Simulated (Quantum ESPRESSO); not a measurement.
**MnS2: parallel and opposed starts**

Aim: find out which collinear order of MnS2 costs least.

Main program and level: Quantum ESPRESSO 7.5; PBEsol; plane waves with GBRV 1.5 PBEsol potentials, no spin-orbit coupling.

## 1. The starting structure

The structure is cubic, space group Pa-3 (No. 205). Conventional cell: a = 5.523 Å, b = 5.523 Å, c = 5.523 Å, α = 90.00°, β = 90.00°, γ = 90.00°. Nearest to Mn lie 6 S at 2.30 Å. S has 1 S at 2.28 Å and 3 Mn at 2.30 Å nearest. Farther neighbours and most contacts between anions are not listed.

The cell comes from Materials Project 2023-11-01, a database of computed structures, and need not be the stable phase.

## 2. Run 1 (ferro ++++)

The signs are those of the starting moments on the seeded atoms, the atoms that are given a moment.

The input, pw.in:

```
&CONTROL
  calculation = 'scf'
  prefix = 'pwscf'
  outdir = './tmp'
  pseudo_dir = './pseudo'
  disk_io = 'nowf'
/
&SYSTEM
  ibrav = 0
  nat = 12
  ntyp = 2
  ecutwfc = 40
  ecutrho = 280
  nbnd = 79
  occupations = 'smearing'
  smearing = 'fd'
  degauss = 0.00367493
  nspin = 2
  starting_magnetization(1) = 0.3
  starting_magnetization(2) = 0
/
&ELECTRONS
  conv_thr = 2.4d-08
  electron_maxstep = 150
  mixing_beta = 0.3
/
ATOMIC_SPECIES
Mn     54.9380 mn_pbesol_v1.5.uspp.F.UPF
S      32.0600 s_pbesol_v1.4.uspp.F.UPF
CELL_PARAMETERS angstrom
   5.5231540000    0.0000000000    0.0000000000
   0.0000000000    5.5231540000    0.0000000000
   0.0000000000    0.0000000000    5.5231540000
ATOMIC_POSITIONS crystal
Mn      0.5000000000    0.5000000000    0.0000000000
Mn      0.5000000000    0.0000000000    0.5000000000
Mn      0.0000000000    0.5000000000    0.5000000000
Mn      0.0000000000    0.0000000000    0.0000000000
S       0.1192130000    0.8807870000    0.3807870000
S       0.8807870000    0.3807870000    0.1192130000
S       0.3807870000    0.1192130000    0.8807870000
S       0.6192130000    0.6192130000    0.6192130000
S       0.8807870000    0.1192130000    0.6192130000
S       0.1192130000    0.6192130000    0.8807870000
S       0.6192130000    0.8807870000    0.1192130000
S       0.3807870000    0.3807870000    0.3807870000
K_POINTS automatic
4 4 4 0 0 0
```

Run with:

```console
$ OMP_NUM_THREADS=1 mpirun -n 4 pw.x -nk 4 -in pw.in > pw.out
```

Log:

```text
Program PWSCF v.7.5 starts

     Message from routine setup:
     using ibrav=0 with symmetry is DISCOURAGED, use correct ibrav instead

     K-points division:     npool     =       4
     Subspace diagonalization in iterative solution of the eigenvalue problem:

     G-vector sticks info
     --------------------
     sticks:   dense  smooth     PW     G-vecs:    dense   smooth      PW
     Sum        2425    1373    405                89775    38911    6187

     Using Slab Decomposition

     bravais-lattice index     =            0
     lattice parameter (alat)  =      10.4372  a.u.
     unit-cell volume          =    1136.9937 (a.u.)^3
     number of atoms/cell      =           12
     number of atomic types    =            2
     number of electrons       =       108.00
     number of Kohn-Sham states=           79
     kinetic-energy cutoff     =      40.0000  Ry
     charge density cutoff     =     280.0000  Ry
     scf convergence threshold =      2.4E-08
     mixing beta               =       0.3000
     number of iterations used =            8  plain     mixing
     Exchange-correlation= SLA  PW   PSX  PSC
                           (   1   4  10   8   0   0   0)

     celldm(1)=  10.437248  celldm(2)=   0.000000  celldm(3)=   0.000000
     celldm(4)=   0.000000  celldm(5)=   0.000000  celldm(6)=   0.000000

     crystal axes: (cart. coord. in units of alat)
               a(1) = (   1.000000   0.000000   0.000000 )
               a(2) = (   0.000000   1.000000   0.000000 )
               a(3) = (   0.000000   0.000000   1.000000 )

     reciprocal axes: (cart. coord. in units 2 pi/alat)
               b(1) = (  1.000000  0.000000  0.000000 )
               b(2) = (  0.000000  1.000000  0.000000 )
               b(3) = (  0.000000  0.000000  1.000000 )

     PseudoPot. # 1 for Mn read from file:
     mn_pbesol_v1.5.uspp.F.UPF
     Pseudo is Ultrasoft + core correction, Zval = 15.0
     Generated by new atomic code, or converted to UPF format
     Using radial grid of  859 points,  6 beta functions with:
                l(1) =   0
                l(2) =   0
                l(3) =   1
                l(4) =   1
                l(5) =   2
                l(6) =   2
     Q(r) pseudized with  8 coefficients,  rinner =    0.950   0.950   0.950
                                                       0.950   0.950

     PseudoPot. # 2 for S  read from file:
     s_pbesol_v1.4.uspp.F.UPF
     Pseudo is Ultrasoft + core correction, Zval =  6.0
     Generated by new atomic code, or converted to UPF format
     Using radial grid of  907 points,  6 beta functions with:
                l(1) =   0
                l(2) =   0
                l(3) =   1
                l(4) =   1
                l(5) =   2
                l(6) =   2
     Q(r) pseudized with  8 coefficients,  rinner =    1.300   1.300   1.300
                                                       1.300   1.300

     atomic species   valence    mass     pseudopotential
     Mn               15.00    54.93800     Mn( 1.00)
     S                 6.00    32.06000     S ( 1.00)

     Starting magnetic structure
     atomic species   magnetization
     Mn              0.300
     S               0.000

     24 Sym. Ops., with inversion, found (18 have fractional translation)

   Cartesian axes

     site n.     atom                  positions (alat units)
         1        Mn     tau(   1) = (   0.5000000   0.5000000   0.0000000  )
         2        Mn     tau(   2) = (   0.5000000   0.0000000   0.5000000  )
         3        Mn     tau(   3) = (   0.0000000   0.5000000   0.5000000  )
         4        Mn     tau(   4) = (   0.0000000   0.0000000   0.0000000  )
         5        S      tau(   5) = (   0.1192130   0.8807870   0.3807870  )
         6        S      tau(   6) = (   0.8807870   0.3807870   0.1192130  )
         7        S      tau(   7) = (   0.3807870   0.1192130   0.8807870  )
         8        S      tau(   8) = (   0.6192130   0.6192130   0.6192130  )
         9        S      tau(   9) = (   0.8807870   0.1192130   0.6192130  )
        10        S      tau(  10) = (   0.1192130   0.6192130   0.8807870  )
        11        S      tau(  11) = (   0.6192130   0.8807870   0.1192130  )
        12        S      tau(  12) = (   0.3807870   0.3807870   0.3807870  )

     number of k points=    11  Fermi-Dirac smearing, width (Ry)=  0.0037
                       cart. coord. in units 2pi/alat
        k(    1) = (   0.0000000   0.0000000   0.0000000), wk =   0.0156250
        k(    2) = (   0.0000000   0.0000000   0.2500000), wk =   0.0937500
        k(    3) = (   0.0000000   0.0000000  -0.5000000), wk =   0.0468750
        k(    4) = (   0.0000000   0.2500000   0.2500000), wk =   0.1875000
        k(    5) = (   0.0000000   0.2500000  -0.5000000), wk =   0.0937500
        [... 6 further k-points ...]

     Dense  grid:    89775 G-vectors     FFT dimensions: (  60,  60,  60)

     Smooth grid:    38911 G-vectors     FFT dimensions: (  48,  48,  48)

     Check: negative core charge=   -0.000030
     Generating pointlists ...
     new r_m :   0.1718 (alat units)  1.7929 (a.u.) for type    1
     new r_m :   0.1703 (alat units)  1.7780 (a.u.) for type    2

     Initial potential from superposition of free atoms

     starting charge     105.9994, renormalised to     108.0000
     Starting wfcs are   84 randomized atomic wfcs

     Self-consistent Calculation

     iteration #  1     ecut=    40.00 Ry     beta= 0.30
     Davidson diagonalization with overlap
     ethr =  1.00E-02,  avg # of iterations =  5.4

     total energy              =   -1035.34096244 Ry
     estimated scf accuracy    <       4.24512979 Ry

     total magnetization       =    11.19 Bohr mag/cell
     absolute magnetization    =    13.29 Bohr mag/cell

     iteration #  2     ecut=    40.00 Ry     beta= 0.30
     Davidson diagonalization with overlap
     ethr =  3.93E-03,  avg # of iterations =  2.6

     total energy              =   -1035.92762044 Ry
     estimated scf accuracy    <       7.67443539 Ry

     total magnetization       =     6.45 Bohr mag/cell
     absolute magnetization    =     9.45 Bohr mag/cell

     iteration #  3     ecut=    40.00 Ry     beta= 0.30
     Davidson diagonalization with overlap
     ethr =  3.93E-03,  avg # of iterations =  1.4

     total energy              =   -1036.74182407 Ry
     estimated scf accuracy    <       0.21307802 Ry

     total magnetization       =     9.49 Bohr mag/cell
     absolute magnetization    =    12.44 Bohr mag/cell

     [... further iterations left out ...]

     iteration # 14     ecut=    40.00 Ry     beta= 0.30
     Davidson diagonalization with overlap
     ethr =  3.26E-09,  avg # of iterations =  1.6

     total energy              =   -1036.91819652 Ry
     estimated scf accuracy    <       0.00000173 Ry

     total magnetization       =     4.03 Bohr mag/cell
     absolute magnetization    =     5.57 Bohr mag/cell

     iteration # 15     ecut=    40.00 Ry     beta= 0.30
     Davidson diagonalization with overlap
     ethr =  1.61E-09,  avg # of iterations =  2.0

     total energy              =   -1036.91819722 Ry
     estimated scf accuracy    <       0.00000088 Ry

     total magnetization       =     4.03 Bohr mag/cell
     absolute magnetization    =     5.57 Bohr mag/cell

     iteration # 16     ecut=    40.00 Ry     beta= 0.30
     Davidson diagonalization with overlap
     ethr =  8.13E-10,  avg # of iterations =  1.2

     total energy              =   -1036.91819746 Ry
     estimated scf accuracy    <       0.00000006 Ry

     total magnetization       =     4.03 Bohr mag/cell
     absolute magnetization    =     5.57 Bohr mag/cell

     iteration # 17     ecut=    40.00 Ry     beta= 0.30
     Davidson diagonalization with overlap
     ethr =  5.99E-11,  avg # of iterations =  3.7

     Magnetic moment per site  (integrated on atomic sphere of radius R)
     atom   1 (R=0.172)  charge= 12.9349  magn=  1.0737
     atom   2 (R=0.172)  charge= 12.9349  magn=  1.0737
     atom   3 (R=0.172)  charge= 12.9349  magn=  1.0737
     atom   4 (R=0.172)  charge= 12.9349  magn=  1.0737
     atom   5 (R=0.170)  charge=  3.7411  magn= -0.0651
     atom   6 (R=0.170)  charge=  3.7411  magn= -0.0651
     atom   7 (R=0.170)  charge=  3.7411  magn= -0.0651
     atom   8 (R=0.170)  charge=  3.7411  magn= -0.0651
     atom   9 (R=0.170)  charge=  3.7411  magn= -0.0651
     atom  10 (R=0.170)  charge=  3.7411  magn= -0.0651
     atom  11 (R=0.170)  charge=  3.7411  magn= -0.0651
     atom  12 (R=0.170)  charge=  3.7411  magn= -0.0651

     End of self-consistent calculation

     [... lines left out ...]
     the Fermi energy is    12.2338 ev

!    total energy              =   -1036.91819756 Ry
     estimated scf accuracy    <       0.00000002 Ry
     smearing contrib. (-TS)   =      -0.00345783 Ry
     internal energy E=F+TS    =   -1036.91473973 Ry

     The total energy is F=E-TS. E is the sum of the following terms:
     one-electron contribution =    -500.13921783 Ry
     hartree contribution      =     304.05746918 Ry
     xc contribution           =    -172.46643172 Ry
     ewald contribution        =    -668.36655937 Ry

     total magnetization       =     4.03 Bohr mag/cell
     absolute magnetization    =     5.57 Bohr mag/cell

     convergence has been achieved in  17 iterations

=------------------------------------------------------------------------------=
   JOB DONE.
=------------------------------------------------------------------------------=
```

Elapsed: 68 s, on 4 MPI ranks of Intel Xeon 6975P-C (Granite Rapids), shared host; peak memory 0.9 GiB.

Spin moment in the atom's sphere by atom:

```csv
atom,spin moment in the atom's sphere (μB)
Mn1,1.07
Mn2,1.07
Mn3,1.07
Mn4,1.07
S5,-0.07
S6,-0.07
S7,-0.07
S8,-0.07
S9,-0.07
S10,-0.07
S11,-0.07
S12,-0.07
```

Read from the output:

| Property | Result |
| --- | --- |
| smearing term TS | 0.04705 eV |
| magnetization | 4.031 μB |
| absolute magnetization | 5.568 μB |
| final state | ferromagnetic |

[end of part 1 of 2]

[Logs and program files are shortened in this print: banners, set-up blocks, solver, clock and traceback lines can be left out without a mark of their own.]

[Logs are printed without paths, hosts, clocks, repeated set-up lines and the standing remarks that a program may print on its own settings, such as how far it seeks lower states.]

[Hosts, paths, dates, database ids (printed as entryN), source tags and the programs' standing remarks are cut or masked in the printed files.]

[Where a cell is said to come from a database of computed structures, the database is the Materials Project.]
